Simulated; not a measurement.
# The energy per atom of Ba3Ta5O15 (P4/mbm)

Aim: the relaxed structure and energy per atom of Ba3Ta5O15 (P4/mbm), a reference for formation energies.

Main program and level: unnamed code; plane-wave PAW DFT, r2SCAN; relaxation of a reference phase for chemical potentials; PAW set soft_1.

## (1) The structure

The cell holds 46 atoms: 6 Ba, 10 Ta and 30 O. Its edges and angles: a = 12.664 Å, b = 12.664 Å, c = 3.991 Å, α = 90.0°, β = 90.0°, γ = 90.0°.

## (2) Reference phase

Lattice and positions are set free, within the symmetry that the program keeps.

Contents of r2scan/input.yaml:

```yaml
crystal:
  lattice:
    - [12.6642874, 0.0, 0.0]
    - [0.0, 12.6642874, 0.0]
    - [0.0, 0.0, 3.9909945]
  atoms:
    - { symbol: Ba, position: [0.0, 0.0, 0.0] }
    - { symbol: Ba, position: [0.5, 0.5, 0.0] }
    - { symbol: Ba, position: [0.6693327, 0.1693327, 0.0] }
    - { symbol: Ba, position: [0.1693327, 0.3306673, 0.0] }
    - { symbol: Ba, position: [0.8306673, 0.6693327, 0.0] }
    - { symbol: Ba, position: [0.3306673, 0.8306673, 0.0] }
    - { symbol: Ta, position: [0.07650675, 0.78673821, 0.5] }
    - { symbol: Ta, position: [0.21326179, 0.07650675, 0.5] }
    - { symbol: Ta, position: [0.0, 0.5, 0.5] }
    - { symbol: Ta, position: [0.5, 0.0, 0.5] }
    - { symbol: Ta, position: [0.92349325, 0.21326179, 0.5] }
    - { symbol: Ta, position: [0.78673821, 0.92349325, 0.5] }
    - { symbol: Ta, position: [0.28673821, 0.57650675, 0.5] }
    - { symbol: Ta, position: [0.71326179, 0.42349325, 0.5] }
    - { symbol: Ta, position: [0.57650675, 0.71326179, 0.5] }
    - { symbol: Ta, position: [0.42349325, 0.28673821, 0.5] }
    - { symbol: O, position: [0.35901156, 0.43164827, 0.5] }
    - { symbol: O, position: [0.64098844, 0.56835173, 0.5] }
    - { symbol: O, position: [0.56835173, 0.35901156, 0.5] }
    - { symbol: O, position: [0.43164827, 0.64098844, 0.5] }
    - { symbol: O, position: [0.93164827, 0.85901156, 0.5] }
    - { symbol: O, position: [0.85901156, 0.06835173, 0.5] }
    - { symbol: O, position: [0.14098844, 0.93164827, 0.5] }
    - { symbol: O, position: [0.06835173, 0.14098844, 0.5] }
    - { symbol: O, position: [0.1561978, 0.4936314, 0.5] }
    - { symbol: O, position: [0.8438022, 0.5063686, 0.5] }
    - { symbol: O, position: [0.5063686, 0.1561978, 0.5] }
    - { symbol: O, position: [0.4936314, 0.8438022, 0.5] }
    - { symbol: O, position: [0.9936314, 0.6561978, 0.5] }
    - { symbol: O, position: [0.6561978, 0.0063686, 0.5] }
    - { symbol: O, position: [0.3438022, 0.9936314, 0.5] }
    - { symbol: O, position: [0.0063686, 0.3438022, 0.5] }
    - { symbol: O, position: [0.5, 0.0, 0.0] }
    - { symbol: O, position: [0.0, 0.5, 0.0] }
    - { symbol: O, position: [0.78167098, 0.28167098, 0.5] }
    - { symbol: O, position: [0.28167098, 0.21832902, 0.5] }
    - { symbol: O, position: [0.71832902, 0.78167098, 0.5] }
    - { symbol: O, position: [0.21832902, 0.71832902, 0.5] }
    - { symbol: O, position: [0.20852767, 0.07796898, 0.0] }
    - { symbol: O, position: [0.07796898, 0.79147233, 0.0] }
    - { symbol: O, position: [0.92203102, 0.20852767, 0.0] }
    - { symbol: O, position: [0.79147233, 0.92203102, 0.0] }
    - { symbol: O, position: [0.29147233, 0.57796898, 0.0] }
    - { symbol: O, position: [0.70852767, 0.42203102, 0.0] }
    - { symbol: O, position: [0.57796898, 0.70852767, 0.0] }
    - { symbol: O, position: [0.42203102, 0.29147233, 0.0] }
basis:
  ecutwfc: 500
  xc_grid: 2
hamiltonian:
  xc: r2scan
  pseudopotentials: { kind: paw, paw: { folder: soft_1 } }
kpoints:
  mp_grid: { grid: [3, 3, 10] }
scf:
  occupations: { method: fermi_dirac, width: 0.05 }
  max_iter: 150
output:
  forces: true
  stress: true
relax:
  f_tol: 0.01
  max_steps: 60
  cell: {}
checkpoint:
  write: "../r2scan.run"
  compress: false
  write_wavefunctions: false
  write_every: 100000
```

Run with:

```console
$ dft run input.yaml --threads 4 --pin off --max-ram 6594MiB --backend cpu --events-out ev --progress --plain --runs-dir out
```

Numbers of over 12 decimals in the logs are rounded to 6 here.

Log:

```text
[... repeated set-up lines and file paths are left out, and long positions are rounded to six places ...]
Engine: dft, aarch64-unknown-linux-gnu
Pseudopotentials: kind: paw
Pseudopotential: Ba, paw, valence charge 10, recommended cutoff 500 eV (meta_gga), soft_1/Ba.paw
Pseudopotential: Ta, paw, valence charge 13, recommended cutoff 500 eV (meta_gga), soft_1/Ta.paw
Pseudopotential: O, paw, valence charge 6, recommended cutoff 500 eV (meta_gga), soft_1/O.paw
Functional definition: r2SCAN
  parameter k0 = 0.174
  parameter k1 = 0.065
  parameter a1 = 4.9479
  exchange = r2scan_x(k0 = k0, k1 = k1, a1 = a1)
  correlation = r2scan_c
Crystal: 46 atoms, lattice volume = 640.092 Å³
Basis set: ecut = 500 eV, 16315 PW (Γ), exchange–correlation on 192×192×60 points (8 copies of the dense FFT grid, shifted against one another)
Bands: 231, of which v1, the nominal top of the filled ones, is band 185 counted from 1 (184 counted from 0)
Symmetry: 16 space group operations
Space group: P4/mbm (ITA 127), of the structure as read, at distance tolerance 8.6e-5 Å
k-points: 18 of 90
Non-local potential: Ba, projectors of the file, l = 0: 3, l = 1: 2, l = 2: 2, l = 3: 2
Non-local potential: Ta, projectors of the file, l = 0: 3, l = 1: 2, l = 2: 2, l = 3: 1
Non-local potential: O, projectors of the file, l = 0: 2, l = 1: 2, l = 2: 1
PAW form: soft (Blöchl's): semilocal exchange-correlation on the pseudo side does not see the compensation charge
PAW frozen core: Ba, regenerated for the run's functional (the file was generated under x = pbe(κ = 0.804, μ = 0.219515), c = pbe(β = 0.066725))
PAW frozen core: Ta, regenerated for the run's functional (the file was generated under x = pbe(κ = 0.804, μ = 0.219515), c = pbe(β = 0.066725))
PAW frozen core: O, regenerated for the run's functional (the file was generated under x = pbe(κ = 0.804, μ = 0.219515), c = pbe(β = 0.066725))
PAW one-centre angular grid: Ba, 302 points (default); XC on 160 Gauss nodes
PAW one-centre angular grid: Ta, 590 points (default); XC on 160 Gauss nodes
PAW one-centre angular grid: O, 302 points (default); XC on 160 Gauss nodes
Initial density: superposition of atomic densities (chi_scale 0.1, normalization cell, long waves kept (reshape's long-wave potential 0.26 eV rms))
Initial wavefunctions: pseudopotential atomic-orbital guess
Functional: x = r2scan, c = r2scan; τ floored in thin density (d = 2e-4 eV/Å³)
SCF iter   1: F=—  HF=-152372.338774 eV  |F-HF|=—  |Δ(HF+E_count)|=         —  Δρ=5.38e-2  dr2=3.25e1  dr2_τ=3.17e0  ethr=3.10e-3  ⟨swp⟩=7.7  Hψ=18989  notcnv=0  defer=181
preconditioner: auto → Kerker (q_TF=auto, 2.490 Å⁻¹)  [metal: Δε(μ)=0.018 eV  Ē_g=13.092 eV  σ=0.050 eV  W_gap=0.09  n_scr=170 (ndim 8)  ℏωp=24.5 eV  f_vac=0.003  D(μ)=6.21/eV (n_scr^D=20)]
SCF iter   2: F=—  HF=-152372.130777 eV  |F-HF|=—  |Δ(HF+E_count)|=   2.08e-1  Δρ=3.44e-2  dr2=1.74e1  dr2_τ=4.91e-1  ethr=3.10e-3  ⟨swp⟩=2.9  Hψ=6832  notcnv=0  defer=497
SCF iter   3: F=—  HF=-152370.595539 eV  |F-HF|=—  |Δ(HF+E_count)|=    1.54e0  Δρ=1.25e-2  dr2=4.57e0  dr2_τ=1.34e-1  ethr=3.10e-3  ⟨swp⟩=3.5  Hψ=7920  notcnv=0  defer=503
SCF iter   4: F=—  HF=-152369.702298 eV  |F-HF|=—  |Δ(HF+E_count)|=   8.93e-1  Δρ=7.69e-3  dr2=1.47e0  dr2_τ=1.91e-2  ethr=1.24e-3  ⟨swp⟩=3.1  Hψ=6453  notcnv=0  defer=522
SCF iter   5: F=—  HF=-152369.501484 eV  |F-HF|=—  |Δ(HF+E_count)|=   2.01e-1  Δρ=4.25e-3  dr2=2.50e-1  dr2_τ=1.36e-2  ethr=3.96e-4  ⟨swp⟩=3.2  Hψ=6447  notcnv=0  defer=542
SCF iter   6: F=—  HF=-152369.470015 eV  |F-HF|=—  |Δ(HF+E_count)|=   3.15e-2  Δρ=2.16e-3  dr2=7.30e-2  dr2_τ=2.90e-3  ethr=6.75e-5  ⟨swp⟩=2.3  Hψ=6652  notcnv=0  defer=537
SCF iter   7: F=—  HF=-152369.460335 eV  |F-HF|=—  |Δ(HF+E_count)|=   9.68e-3  Δρ=1.50e-3  dr2=1.93e-2  dr2_τ=1.39e-3  ethr=1.97e-5  ⟨swp⟩=2.0  Hψ=5910  notcnv=0  defer=537
SCF iter   8: F=—  HF=-152369.456839 eV  |F-HF|=—  |Δ(HF+E_count)|=   3.50e-3  Δρ=3.78e-4  dr2=2.56e-3  dr2_τ=8.60e-5  ethr=5.23e-6  ⟨swp⟩=2.0  Hψ=5800  notcnv=0  defer=537
SCF iter   9: F=—  HF=-152369.456669 eV  |F-HF|=—  |Δ(HF+E_count)|=   1.70e-4  Δρ=2.30e-4  dr2=4.94e-4  dr2_τ=3.13e-5  ethr=6.91e-7  ⟨swp⟩=2.0  Hψ=5726  notcnv=0  defer=537
SCF iter  10: F=—  HF=-152369.456598 eV  |F-HF|=—  |Δ(HF+E_count)|=   7.04e-5  Δρ=1.29e-4  dr2=1.62e-4  dr2_τ=1.14e-5  ethr=1.34e-7  ⟨swp⟩=2.0  Hψ=6082  notcnv=0  defer=537
SCF iter  11: F=—  HF=-152369.456579 eV  |F-HF|=—  |Δ(HF+E_count)|=   1.94e-5  Δρ=3.80e-5  dr2=3.68e-5  dr2_τ=1.44e-6  ethr=4.39e-8  ⟨swp⟩=2.0  Hψ=5713  notcnv=0  defer=537
SCF iter  12: F=—  HF=-152369.457195 eV  |F-HF|=—  |Δ(HF+E_count)|=   6.16e-4  Δρ=1.68e-5  dr2=4.95e-6  dr2_τ=3.38e-7  ethr=9.95e-9  ⟨swp⟩=2.0  Hψ=5743  notcnv=0  defer=537
SCF iter  13: F=—  HF=-152369.457194 eV  |F-HF|=—  |Δ(HF+E_count)|=   7.75e-7  Δρ=9.18e-6  dr2=7.86e-7  dr2_τ=5.57e-8  ethr=1.34e-9  ⟨swp⟩=2.0  Hψ=5346  notcnv=0  defer=537
SCF iter  14: F=—  HF=-152369.457194 eV  |F-HF|=—  |Δ(HF+E_count)|=   6.99e-8  Δρ=7.24e-6  dr2=3.30e-7  dr2_τ=3.26e-8  ethr=2.12e-10  ⟨swp⟩=2.0  Hψ=6056  notcnv=0  defer=537
SCF iter  15: F=-152369.457194 eV  HF=-152369.457194 eV  |F-HF|=2.04e-8  |Δ(HF+E_count)|=   6.15e-8  Δρ=2.09e-6  dr2=4.69e-8  dr2_τ=2.93e-9  ethr=2.70e-11  ⟨swp⟩=3.0  Hψ=13957  notcnv=0
SCF 1 converged in 15 iterations: F = -152369.457194 eV  dr2 = 4.69e-8
  greatest PAW one-centre occupation: 1.000 electrons in one spin orbital (limit 2), on the Ta atom at site 9 (counted from 0), in its partial waves of l = 0
relax step   1: F+E_penalty+E_count = -152369.45719400 eV  Δ(F+E_penalty+E_count) = +0.000e0 eV  max|allowed force component| = 5.051e-2 eV/Å  Δτ_max = 0.0000 Å  P = -1.382 GPa  Ω = 640.092 Å³  (15 SCF iters, dr2 threshold 1.00e-7 eV, accepted)
[... the SCF cycles and remarks between the steps are left out from here to the last step ...]
relax step   2: F+E_penalty+E_count = -152369.47488883 eV  Δ(F+E_penalty+E_count) = -1.769e-2 eV  max|allowed force component| = 6.339e-2 eV/Å  Δτ_max = 0.0086 Å  P = +0.687 GPa  Ω = 633.340 Å³  energy of the carried Pulay correction = +3.237e-3 eV  (6 SCF iters, dr2 threshold 4.60e-6 eV, accepted)
relax step   3: F+E_penalty+E_count = -152369.48028017 eV  Δ(F+E_penalty+E_count) = -5.391e-3 eV  max|allowed force component| = 1.205e-2 eV/Å  Δτ_max = 0.0043 Å  P = +0.002 GPa  Ω = 635.571 Å³  energy of the carried Pulay correction = +2.163e-3 eV  (6 SCF iters, dr2 threshold 1.21e-6 eV, accepted)
relax step   4: F+E_penalty+E_count = -152369.48029733 eV  Δ(F+E_penalty+E_count) = -1.716e-5 eV  max|allowed force component| = 1.418e-2 eV/Å  Δτ_max = 0.0043 Å  P = -0.005 GPa  Ω = 635.611 Å³  energy of the carried Pulay correction = +2.144e-3 eV  (7 SCF iters, dr2 threshold 9.07e-9 eV, accepted)
relax step   5: F+E_penalty+E_count = -152369.48033370 eV  Δ(F+E_penalty+E_count) = -3.637e-5 eV  max|allowed force component| = 8.898e-3 eV/Å  Δτ_max = 0.0013 Å  P = -0.010 GPa  Ω = 635.600 Å³  energy of the carried Pulay correction = +2.150e-3 eV  (7 SCF iters, dr2 threshold 1.26e-8 eV, accepted)
Initial wavefunctions: pseudopotential atomic-orbital guess (no wavefunctions were taken with the density)
iter 1 solved again at ethr=4.42e-8 eV; its pass at ethr=3.10e-3 eV (dr2=1.63e-4 eV) is discarded
SCF iter   1: F=—  HF=-152369.477538 eV  |F-HF|=—  |Δ(HF+E_count)|=         —  Δρ=2.13e-5  dr2=2.77e-7  dr2_τ=1.15e-6  ethr=4.42e-8  ⟨swp⟩=4.2  Hψ=30876  notcnv=0
SCF iter   2: F=—  HF=-152369.478147 eV  |F-HF|=—  |Δ(HF+E_count)|=   6.09e-4  Δρ=2.62e-6  dr2=2.57e-8  dr2_τ=2.18e-9  ethr=7.48e-11  ⟨swp⟩=2.7  Hψ=7801  notcnv=0
SCF iter   3: F=—  HF=-152369.478147 eV  |F-HF|=—  |Δ(HF+E_count)|=   1.06e-8  Δρ=3.57e-6  dr2=6.31e-8  dr2_τ=6.10e-9  ethr=6.96e-12  ⟨swp⟩=2.8  Hψ=6748  notcnv=0
SCF iter   4: F=—  HF=-152369.478147 eV  |F-HF|=—  |Δ(HF+E_count)|=   1.59e-8  Δρ=3.19e-7  dr2=5.60e-10  dr2_τ=5.62e-11  ethr=6.96e-12  ⟨swp⟩=2.0  Hψ=6661  notcnv=0
SCF iter   5: F=-152369.478147 eV  HF=-152369.478147 eV  |F-HF|=1.16e-10  |Δ(HF+E_count)|=  1.75e-10  Δρ=1.50e-7  dr2=1.16e-10  dr2_τ=1.45e-11  ethr=1.00e-12  ⟨swp⟩=4.0  Hψ=11948  notcnv=0
SCF 6 converged in 5 iterations: F = -152369.478147 eV  dr2 = 1.16e-10
relax step   6: F+E_penalty+E_count = -152369.47814707 eV  Δ(F+E_penalty+E_count) = +2.187e-3 eV  max|allowed force component| = 8.883e-3 eV/Å  Δτ_max = 0.0000 Å  P = -0.008 GPa  Ω = 635.600 Å³  stress off target by 1.42e-2 GPa  SCF on the basis re-selected at this cell (its energy is not comparable with the rows above)  (5 SCF iters)
basis re-selected at this cell: Δ(F+E_penalty+E_count) = +2.187e-3 eV, ΔP = +0.003 GPa vs the last step (what re-selecting the basis moved, of the pressure what is left beyond the Pulay correction that the steps carried, after the strain that the cell walked [...]
SCF converged after 5 iterations
Free energy (F): -152369.478147 eV
Harris-Foulkes:  -152369.478147 eV  (|F-HF|=1.16e-10)
Internal energy: -152369.427520 eV  (E = F + TS)
E sigma→0 (E₀):  -152369.452834 eV
Entropy (-TS):   -0.050627 eV (-1.101 meV/atom)
Fermi energy:    12.484197 eV
--- Per-component energies (eV) ---
  E_band       = -2327.827190
  E_kinetic    = 9951.205724
  E_local      = -21804.358519  (includes V_loc(G=0)·N_el)
  E_nonlocal   = 2017.055244
  E_hartree    = 8144.512850
  E_xc         = -6293.170345
  E_vxc        = -6503.072359  (∫ρ·V_xc dr)
  E_paw        = -119621.027949  (= ΣΔE_a)
  E_vpaw       = -2644.181918  (= ΣTr[D̂ρ^β])
  E_aug_tail   = 0.009276  (compensation charges beyond the density's cutoff)
  E_vtau       = 366.489598  (kinetic-family band-sum trace: ∫τ·v_τ [+ j·A + Jᵃ·Aᵃ] dr)
  E_ewald      = -24755.552704
  E_core_change = -8.101098  (= ΣΔE_core)
  E_smearing   = -0.050627  (= −TS)
  E_closure    = -0.000000  (closes the sum)
  Σ components = -152369.478147   (vs F -152369.478147, Δ=0.00e0)
--- Forces (eV/Å), atoms counted from 1 ---
  atom   1  Ba    -0.00000000     0.00000000     0.00000000
  atom   2  Ba    -0.00000000    -0.00000000     0.00000000
  atom   3  Ba     0.00017563     0.00017563     0.00000000
  atom   4  Ba     0.00017563    -0.00017563     0.00000000
  atom   5  Ba    -0.00017563     0.00017563     0.00000000
  atom   6  Ba    -0.00017563    -0.00017563     0.00000000
  atom   7  Ta    -0.00207321    -0.00494017     0.00000000
  atom   8  Ta     0.00494017    -0.00207321     0.00000000
  atom   9  Ta     0.00000000     0.00000000     0.00000000
  atom  10  Ta     0.00000000     0.00000000     0.00000000
  atom  11  Ta     0.00207321     0.00494017     0.00000000
  atom  12  Ta    -0.00494017     0.00207321     0.00000000
  atom  13  Ta    -0.00494017    -0.00207321     0.00000000
  atom  14  Ta     0.00494017     0.00207321     0.00000000
  atom  15  Ta    -0.00207321     0.00494017     0.00000000
  atom  16  Ta     0.00207321    -0.00494017     0.00000000
  atom  17  O     -0.00259394     0.00443504     0.00000000
  atom  18  O      0.00259394    -0.00443504     0.00000000
  atom  19  O     -0.00443504    -0.00259394     0.00000000
  atom  20  O      0.00443504     0.00259394     0.00000000
  atom  21  O      0.00443504    -0.00259394     0.00000000
  atom  22  O     -0.00259394    -0.00443504     0.00000000
  atom  23  O      0.00259394     0.00443504     0.00000000
  atom  24  O     -0.00443504     0.00259394     0.00000000
  atom  25  O      0.00888345     0.00248626     0.00000000
  atom  26  O     -0.00888345    -0.00248626     0.00000000
  atom  27  O     -0.00248626     0.00888345     0.00000000
  atom  28  O      0.00248626    -0.00888345     0.00000000
  atom  29  O      0.00248626     0.00888345     0.00000000
  atom  30  O      0.00888345    -0.00248626     0.00000000
  atom  31  O     -0.00888345     0.00248626     0.00000000
  atom  32  O     -0.00248626    -0.00888345     0.00000000
  atom  33  O      0.00000000    -0.00000000     0.00000000
  atom  34  O     -0.00000000    -0.00000000     0.00000000
  atom  35  O      0.00144592     0.00144592     0.00000000
  atom  36  O      0.00144592    -0.00144592     0.00000000
  atom  37  O     -0.00144592     0.00144592     0.00000000
  atom  38  O     -0.00144592    -0.00144592     0.00000000
  atom  39  O      0.00401736    -0.00556078     0.00000000
  atom  40  O     -0.00556078    -0.00401736     0.00000000
  atom  41  O      0.00556078     0.00401736     0.00000000
  atom  42  O     -0.00401736     0.00556078     0.00000000
  atom  43  O     -0.00401736    -0.00556078     0.00000000
  atom  44  O      0.00401736     0.00556078     0.00000000
  atom  45  O     -0.00556078     0.00401736     0.00000000
  atom  46  O      0.00556078    -0.00401736     0.00000000
  max |Σ_I F_I| component: 3.47e-18 eV/Å
--- Stress (GPa, compression-positive) ---
       -0.004376       0.000000       0.000000
        0.000000      -0.004376       0.000000
        0.000000       0.000000      -0.014235
  P = ⅓ Tr σ = -0.0077 GPa (-0.077 kbar)
--- Relaxed structure (5 steps of the walk, 5 accepted, 1 SCFs on fresh bases) ---
  F+E_penalty+E_count = -152369.47814707 eV   max|allowed force component| = 8.883e-3 eV/Å   (the final SCF, on the basis selected at the relaxed cell)
  cell:  # Å, volume = 635.5996 Å³
    - [12.634580, 0, 0.0]
    - [0, 12.634580, 0.0]
    - [0.0, 0.0, 3.981640]
  atoms:
    - { symbol: Ba, position: [0, 0, 0.0] }
    - { symbol: Ba, position: [0.5, 0.5, 0.0] }
    - { symbol: Ba, position: [0.669264, 0.169264, 0.0] }
    - { symbol: Ba, position: [0.169264, 0.330736, 0.0] }
    - { symbol: Ba, position: [0.830736, 0.669264, 0.0] }
    - { symbol: Ba, position: [0.330736, 0.830736, 0.0] }
    - { symbol: Ta, position: [0.076570, 0.786920, 0.500000] }
    - { symbol: Ta, position: [0.213080, 0.076570, 0.500000] }
    - { symbol: Ta, position: [0, 0.5, 0.500000] }
    - { symbol: Ta, position: [0.5, 0, 0.500000] }
    - { symbol: Ta, position: [0.923430, 0.213080, 0.500000] }
    - { symbol: Ta, position: [0.786920, 0.923430, 0.500000] }
    - { symbol: Ta, position: [0.286920, 0.576570, 0.500000] }
    - { symbol: Ta, position: [0.713080, 0.423430, 0.500000] }
    - { symbol: Ta, position: [0.576570, 0.713080, 0.500000] }
    - { symbol: Ta, position: [0.423430, 0.286920, 0.500000] }
    - { symbol: O, position: [0.359427, 0.431770, 0.500000] }
    - { symbol: O, position: [0.640573, 0.568230, 0.500000] }
    - { symbol: O, position: [0.568230, 0.359427, 0.500000] }
    - { symbol: O, position: [0.431770, 0.640573, 0.500000] }
    - { symbol: O, position: [0.931770, 0.859427, 0.500000] }
    - { symbol: O, position: [0.859427, 0.068230, 0.500000] }
    - { symbol: O, position: [0.140573, 0.931770, 0.500000] }
    - { symbol: O, position: [0.068230, 0.140573, 0.500000] }
    - { symbol: O, position: [0.156298, 0.493319, 0.500000] }
    - { symbol: O, position: [0.843702, 0.506681, 0.500000] }
    - { symbol: O, position: [0.506681, 0.156298, 0.500000] }
    - { symbol: O, position: [0.493319, 0.843702, 0.500000] }
    - { symbol: O, position: [0.993319, 0.656298, 0.500000] }
    - { symbol: O, position: [0.656298, 0.006681, 0.500000] }
    - { symbol: O, position: [0.343702, 0.993319, 0.500000] }
    - { symbol: O, position: [0.006681, 0.343702, 0.500000] }
    - { symbol: O, position: [0.5, 0, 0.0] }
    - { symbol: O, position: [0, 0.5, 0.0] }
    - { symbol: O, position: [0.781281, 0.281281, 0.500000] }
    - { symbol: O, position: [0.281281, 0.218719, 0.500000] }
    - { symbol: O, position: [0.718719, 0.781281, 0.500000] }
    - { symbol: O, position: [0.218719, 0.718719, 0.500000] }
    - { symbol: O, position: [0.208288, 0.078030, 0.0] }
    - { symbol: O, position: [0.078030, 0.791712, 0.0] }
    - { symbol: O, position: [0.921970, 0.208288, 0.0] }
    - { symbol: O, position: [0.791712, 0.921970, 0.0] }
    - { symbol: O, position: [0.291712, 0.578030, 0.0] }
    - { symbol: O, position: [0.708288, 0.421970, 0.0] }
    - { symbol: O, position: [0.578030, 0.708288, 0.0] }
    - { symbol: O, position: [0.421970, 0.291712, 0.0] }
```

The job ended after 10 min (4 threads of Arm Neoverse V2, shared host; peak memory 5.5 GiB; 41 min of CPU time).

The steps of the relaxation:

| step | energy less that of the first step (eV) | largest force component (eV/Å) | pressure (GPa) | volume (Å³) |
| --- | --- | --- | --- | --- |
| 1 | 0.0000 | 0.0505 | -1.38 | 640.09 |
| 2 | -0.0177 | 0.0634 | 0.69 | 633.34 |
| 3 | -0.0231 | 0.0120 | 0.00 | 635.57 |
| 4 | -0.0231 | 0.0142 | -0.01 | 635.61 |
| 5 | -0.0231 | 0.0089 | -0.01 | 635.60 |
| 6* | -0.0210 | 0.0089 | -0.01 | 635.60 |

Relaxation steps marked * repeat the geometry before them on a plane-wave basis chosen anew for their cell, so energy and pressure can jump there.

Forces are held to the 16 operations that the run works with; a distortion that breaks them can't arise in this run.

| conventional cell, symmetrised | before | after | change |
| --- | --- | --- | --- |
| a (Å) | 12.664 | 12.635 | -0.2 % |
| b (Å) | 12.664 | 12.635 | -0.2 % |
| c (Å) | 3.991 | 3.982 | -0.2 % |
| volume (Å³/atom) | 13.92 | 13.82 | -0.7 % |

Numbers from this step:

* energy per atom on the program's zero: -3312.3794 eV

The relaxation ends with a largest force component of 0.0089 eV/Å and a pressure of -0.01 GPa.

## (3) What came out

```yaml
formation_energy_from_ba_bcc_ta_bcc_and_o_o2_molecule: -3.271 eV/atom
volume_per_atom_start_and_end: 13.92 and 13.82 Å³
cell_vectors_at_the_end_lengths: 12.635, 12.635, 3.982 Å
```

In words: The cell shrank by 0.7 % in volume. From the first step to the last the energy fell by 0.021 eV, across changes of basis, and the largest move was 0.007 Å (O35 and 3 other atoms alike). The energy per atom is on the program's own zero and has a meaning only in differences between runs alike.

[Logs are printed without paths, hosts, clocks, repeated set-up lines and the standing remarks that a program may print on its own settings, such as how far it seeks lower states.]

[Elemental Th, Pa, Ac and Ra were run at their measured lattice, without relaxation.]

[Hosts, paths, dates, database ids (printed as entryN), source tags and the programs' standing remarks are cut or masked in the printed files.]
